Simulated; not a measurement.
# BP (F-43m): P_i (6-fold void), q = −1, part 2 of 2

How does the lattice of BP (F-43m) respond to P_i (6-fold void) at charge −1, and which states lie at the filling edge? The model is a cell of 54 host atoms with 1 P put in.

Plane-wave PAW DFT, r2SCAN; relaxation and single points of a defect supercell at fixed charge in a uniform background.

So far. Step 2 (Relaxing the atoms, r2SCAN): Among the atoms that came to bonding distance: P20–P2 2.42 Å (from 3.21).

**3. Levels and charges at this geometry**

Level of this step: plane-wave PAW DFT, r2SCAN; single point of a charged defect supercell on the structure relaxed with r2SCAN; PAW set soft_1.

This run also reports how far each state near the gap is spread.

qm1.point/input.yaml reads:

```yaml
crystal:
  checkpoint: "../qm1.relax.run"
  host: checkpoint
total_charge: -1
basis:
  ecutwfc: 500
  xc_grid: 2
hamiltonian:
  xc: r2scan
  pseudopotentials: { kind: paw, paw: { folder: soft_1 } }
kpoints:
  mp_grid: { grid: [2, 2, 2], shift: [0.5, 0.5, 0.5] }
scf:
  occupations: { method: fixed }
  max_iter: 100
output:
  forces: true
  eigenvalues: true
  charged_corrections:
    epsilon: 9.31
    static_epsilon: 9.42
    defect_position: [0.791667, 0.125, 0.291667]
  eigenstates: { localisation: true }
  populations: true
  band_densities: [{ bands: [v1, v1] }, { bands: [c1, c1] }]
  write_density: true
  write_potential: true
  volumetric_format: npy
checkpoint:
  read: "../qm1.relax.run"
  write: "../qm1.point.run"
  compress: false
  write_wavefunctions: false
  write_every: 100000
```

On the command line:

```bash
$ dft run input.yaml --threads 4 --pin off --max-ram 7536MiB --backend cpu --events-out ev --progress --plain --runs-dir out
```

Numbers of over 12 decimals in the logs are rounded to 6 here.

The log of the run:

```text
[...]
crystal.checkpoint: the structure is that of <dir>, a `relax` run, at its step 12: its result, under r2scan at a charge of -1 e; 55 atoms read, 0 with a starting moment; crystal.structure_sha256 for this input is
[...]
Crystal: 55 atoms, lattice volume = 630.129 Å³
Basis set: ecut = 500 eV, 16049 PW (Γ), exchange–correlation on 144×144×144 points (8 copies of the dense FFT grid, shifted against one another)
Bands: 166, of which v1, the nominal top of the filled ones, is band 111 counted from 1 (110 counted from 0)
Symmetry: 1 space group operations
[...]
k-points: 4 of 8 (time reversal used)
[...]
SCF iter   1: F=—  HF=-25491.259968 eV  |F-HF|=—  |Δ(HF+E_count)|=         —  Δρ=1.29e-6  dr2=7.11e-9  dr2_τ=9.39e-11  ethr=1.02e-11  ⟨swp⟩=3.0  Hψ=1552  notcnv=0
[...]
SCF iter   2: F=-25491.259968 eV  HF=-25491.259968 eV  |F-HF|=1.68e-9  |Δ(HF+E_count)|=   2.72e-9  Δρ=8.02e-7  dr2=2.74e-9  dr2_τ=3.11e-11  ethr=3.20e-12  ⟨swp⟩=8.8  Hψ=3034  notcnv=0
SCF 1 converged in 2 iterations: F = -25491.259968 eV  dr2 = 2.74e-9
[...]
SCF converged after 2 iterations
Free energy (F): -25491.259968 eV
[...]
Internal energy: -25491.259968 eV  (E = F + TS)
E sigma→0 (E₀):  -25491.259968 eV
Fermi energy:    10.373795 eV
[...]
--- Forces (eV/Å), atoms counted from 1 ---
  atom   1  B     -0.00179040    -0.00242252    -0.00127851
  atom   2  P      0.01078338    -0.00133999     0.00436593
  atom   3  B     -0.00321479    -0.00014755    -0.00146972
  [... 3 atoms left out ...]
  atom   7  B     -0.00308537    -0.00164972     0.00025243
  [... 12 atoms left out ...]
  atom  20  P      0.00278469     0.00639695    -0.00321269
  [... 17 atoms left out ...]
  atom  38  P      0.00390845    -0.00075011    -0.00110765
  atom  39  B     -0.00207797    -0.00818382    -0.00327869
  [... 2 atoms left out ...]
  atom  42  P      0.00635290     0.00144492    -0.00149101
  [... 2 atoms left out ...]
  atom  45  B      0.00131515     0.00397178     0.00312524
  [... 4 atoms left out ...]
  atom  50  P      0.00488658     0.00070278     0.00791001
  [... 4 atoms left out ...]
  atom  55  P     -0.00724408     0.00142600     0.00076177
  max |Σ_I F_I| component: 2.62e-3 eV/Å
--- Charged-cell corrections in eV (Makov–Payne, q = -1.000 e, ε = 9.310 of the electrons, 9.420 with the ions) ---
[...]
E_corr1          = +0.260537  (monopole, q²α_M/2εL)
  F Makov-Payne    = n/a  (the rows are of the electrons' constant alone; dft place-levels tells what screens the charge)
[...]
--- Band table (eV) ---
[...]
[... further k-points left out ...]
--- Löwdin populations: 55 sites ---
  site symbol       q [e]
     0      B      3.6452
     1      P      4.2562
     2      B      3.6475
  [... 3 atoms left out ...]
     6      B      3.6466
  [... 12 atoms left out ...]
    19      P      4.6762
  [... 17 atoms left out ...]
    37      P      4.2525
    38      B      3.6593
  [... 2 atoms left out ...]
    41      P      4.3203
  [... 2 atoms left out ...]
    44      B      3.7066
  [... 4 atoms left out ...]
    49      P      4.2471
  [... 4 atoms left out ...]
    54      P      4.6782
  spilling = 0.009651 (of n_electrons = 222.000000)
--- Band densities, each state counted as filled ---
  window                                       electrons  max residual (eV)  cut levels
  bands: [v1, v1]                               2.000000             3.4e-9           0
  bands: [c1, c1]                               2.000000             1.7e-5           0
```

Elapsed: 11 s, on 4 threads of Intel Xeon 6975P-C (Granite Rapids), shared host; peak memory 2.6 GiB; 41 s of CPU time.

States next to the filling edge at the first k-point, on the run's own zero (eigenstates.tsv). The participation number counts the atoms that a state is spread over, of 55; bands count from 0.

```tsv
spin	band	energy (eV)	occupation	participation	largest share on	share
both	105	8.387	2.00	51.9	P20	0.03
both	106	8.835	2.00	20.0	P20	0.13
both	107	9.128	2.00	33.8	P55	0.07
both	108	9.168	2.00	48.1	P20	0.05
both	109	9.432	2.00	23.5	P55	0.12
both	110	9.655	2.00	14.5	P20	0.16
both	111	11.162	0.00	53.3	B39	0.03
both	112	11.353	0.00	51.6	P46	0.03
both	113	11.424	0.00	51.3	P40	0.03
both	114	11.503	0.00	50.3	P44	0.03
both	115	11.623	0.00	48.6	P28	0.03
```

Under r2SCAN at the first k-point of a 2×2×2 shifted mesh, the highest filled state is spread over 14 of 55 atoms, and the lowest empty one, 1.51 eV above it, is spread over 53 of 55 atoms.

Valence electrons by atom (Löwdin), nearest atoms first, with the excess over far atoms of the same element, which can also hold differences between inequivalent host sites (the log counts sites from 0):

```tsv
atom	distance from the centre (Å)	electrons	excess
P55	0.81	4.678	0.382
B39	1.90	3.659	0.007
B3	1.96	3.647	-0.005
B45	1.96	3.707	0.054
P38	1.97	4.253	-0.043
P50	1.99	4.247	-0.049
P20	2.76	4.676	0.380
P42	2.87	4.320	0.025
```

Smooth density of the highest filled band in the ab plane at fractional z = 0.292, through the centre, with atoms of P and B within 0.45 Å of it.

Ten steps, logarithmic in the rise over the least value, from '_' (0.02 × 1e-2 Å⁻³) to '@' (4.72 × 1e-2 Å⁻³), each cell a mean:
```
++==::....::::::----==++++++++**%%%%%%%%%%####**++====
==--::::::--::----::::--==++++++##%%%%##**##%%%%**====
==--::..::----------::..::------==****++==++####**----
==--::....::--------::....::--++++==--::..::======++++
**==::______..::::........::==**####++::____..::++####
##==..__..::::::::..____..::--++##%%%%**--....::++##%%
##==..::------==----::..__..::==**%%%%##++::..::==**##
++--==++++++====++====--::....::--++++++==::....::==++
--**********==--====++==--::..::----==--::..____......
==++****++==--::::::------::..::--======--::..____..::
--======----++****==::::::::::::--======----::::....--
--::::..__--##%%%%**--..__..--========----::::::....--
==--......--**%%%%##==..____::--======----::::::::::--
++++==::::==++****++--______..::==========--::--====--
**##**++==++****++++++==--::::--++++++******==--++****
##%%%%##++**######%%%%##**======++##%%%%%%##**==++##%%
%%##%%%%##**########%%%%##**++****##%%%%%%%%%%**++##%%
##******##++++**++++##%%##****####%%%%##****####++**##
**++======----======**%%@@%%####%%%%%%****++++++++--++
------::::::==++====**%%@@@@%%####%%%%######**======--
--::......::==++==--==##@@@@@@##**%%@@@@%%@@##++----==
==::......::--++++==::==**####**++##@@@@@@%%##**----==
++--..__....::--++++++::::====--==%%@@@@%%**++==::::++
++--..____..::::--==++++==::::==**%%@@@@%%++::::..::==
```
Columns run along a (9.6 Å), rows up along b (9.6 Å). Atoms in or near the plane, at fractional coordinates: P at (0.24, 0.25), B at (0.01, 0.00), P at (0.25, 0.59), B at (0.00, 0.33), P at (0.26, 0.91), B at (0.01, 0.66), B at (0.34, 0.00), P at (0.59, 0.58), B at (0.31, 0.35), P at (0.59, 0.92), B at (0.34, 0.66), P at (0.93, 0.25), P at (0.92, 0.58), B at (0.68, 0.33) and more.

Smooth density of the lowest empty band in the ab plane at fractional z = 0.292, through the centre, with atoms of P and B within 0.45 Å of it.

Ten steps, logarithmic in the rise over the least value, from '_' (0.04 × 1e-2 Å⁻³) to '@' (1.23 × 1e-2 Å⁻³), each cell a mean:
```
********##**####********==--==++****################**
**++==++****++******++==--==--++##%%##++++**####**####
##**==++##%%##++****++++**####****%%%%**++++**##++==##
##**++++**%%%%**++********##%%##++##%%##++====++==--**
++++==++**####**==**############++==####**++----======
==----==++******++**############**==++####++==--==++++
**==::::==++++++++**%%####******##****####**==--==**##
##++==::::========++####**++++++********##++==::==**##
##****==--::----====++****++++++**********++--::++**##
##****++==--::++**++++++++####**######********++++####
**++==----====**##**++==++##%%%%##%%##**++++**##**####
**++--__..==****##**++====**##########**++++********##
****==--::==******++==----==++++==++####**++++++==++**
####**++==++**##**--::::::--==++++**##%%##**++==--==**
##%%##******####**==::..::--==++##%%%%@@%%##**++==++**
####********##%%##**++==========##@@@@@@%%%%##**++++**
++**++====++######****====++++++++##@@@@########**++==
====++++****************++++******++####**++####**++++
**++++**####**++++++**####**++**##**++******##%%%%####
##******####**==++++**##%%%%**==**##****%%%%##%%%%%%##
####********++==********##%%##==--**####%%@@%%####**##
######**++====++##%%##********++==##%%%%##%%##**++++**
##%%%%##++====**##%%%%##**==--::++##@@%%##++++++++++**
**##%%##********####%%##**++----==##%%@@##++==++++++**
```
Columns run along a (9.6 Å), rows up along b (9.6 Å). Atoms in or near the plane, at fractional coordinates: P at (0.24, 0.25), B at (0.01, 0.00), P at (0.25, 0.59), B at (0.00, 0.33), P at (0.26, 0.91), B at (0.01, 0.66), B at (0.34, 0.00), P at (0.59, 0.58), B at (0.31, 0.35), P at (0.59, 0.92), B at (0.34, 0.66), P at (0.93, 0.25), P at (0.92, 0.58), B at (0.68, 0.33) and more.

Electrostatic potential energy in the ab plane at fractional z = 0.292, through the centre, with atoms of P and B within 0.45 Å of it. With pseudopotentials it is smooth inside the atoms' cores, unlike the true potential.

Values in eV, 13 rows by 16 columns, each cell a mean:
```
 -8  -4  -6 -30 -18  -5  -6   0 -27 -28  -5  -8  -2 -10 -25  -9
 -2   9   4 -24 -35  -9   9   9 -11 -33 -19   6   9  -2 -34 -34
  1  10  11   7  -4   0   9  12  10   2   0   8  12  11   1 -11
-13   5   9   9   0 -17  -1   9   9   5 -17  -9   8   9   8  -5
-20  -9  -5 -19  -7 -14 -15   1 -15 -10  -9 -19   0 -11 -16  -4
  3   7  -2 -33 -33  -3   7   5 -24 -37 -14   6   7 -13 -38 -26
  4  11  10  -1 -14  -1  10  11   4 -14 -10   7  11   8  -8 -14
 -4   9  11   8  -7  -9   8  12  12   9  -3  -1  10  11   8  -4
-25  -5  -1  -5  -6 -22  -4   9  11  10  -3 -18   0  -2  -5  -7
  0   4 -11 -37 -24   1   2  -2   3   3 -13 -11   2 -14 -37 -23
  0  10   7 -16 -25  -2   9   3   1   2 -28 -37 -14   2 -19 -27
  3  10  11   9   2   0   9  11  10   9  -1 -20 -15   6   8   1
-24  -1   6   5  -1 -24 -10   6   3   6   0  -8   3   6   7  -6
```
Columns run along a (9.6 Å; values clipped at the 3rd and 97th percentile), rows up along b (9.6 Å). Atoms in or near the plane, at fractional coordinates: P at (0.24, 0.25), B at (0.01, 0.00), P at (0.25, 0.59), B at (0.00, 0.33), P at (0.26, 0.91), B at (0.01, 0.66), B at (0.34, 0.00), P at (0.59, 0.58), B at (0.31, 0.35), P at (0.59, 0.92), B at (0.34, 0.66), P at (0.93, 0.25), P at (0.92, 0.58), B at (0.68, 0.33) and more.

**4. Outcome**

```
charge                                                                 : −1
total moment                                                           : none, the run has no spin polarisation
energy gained in the first finished relaxation of this state as set up : 6.87 eV, from the start as set up
largest displacement from the places given at the start                : 1.03 Å
neighbours of P55                                                      : B 1.84, B 1.90, P 1.99, P 2.42, P 2.50, B 2.61 Å
highest filled state at the first k-point                              : spread over 14 of 55 atoms
lowest empty state at the first k-point                                : 1.51 eV above it, spread over 53 of 55 atoms
```

At charge −1 the cell relaxes by 6.87 eV from its start (a figure that depends in part on that start) in its first finished relaxation; after the last one (r2SCAN) atoms stand up to 1.03 Å from the places given at the start; at the first k-point the highest filled state is spread over 14 of 55 atoms and the lowest empty one lies 1.51 eV above it. The energy fell by 6.869 eV from the randomly displaced start; against the sites as typed, P20 ends farthest off, by 1.03 Å, once the mean shift is taken out. P55 ends 0.81 Å from where it was put, so the defect's name tells the start alone. Limits: r2SCAN makes the gap too small and tends to spread out bound carriers.

[Logs are printed without paths, hosts, clocks, repeated set-up lines and the standing remarks that a program may print on its own settings, such as how far it seeks lower states.]

[Hosts, paths, dates, database ids (printed as entryN), source tags and the programs' standing remarks are cut or masked in the printed files.]

[A defect's name tells the site on which it was built; relaxed atoms can leave that site.]

[For some hosts the program warned that the k-mesh of the response run may be too coarse for force constants and the static dielectric constant; such warnings are not shown here.]
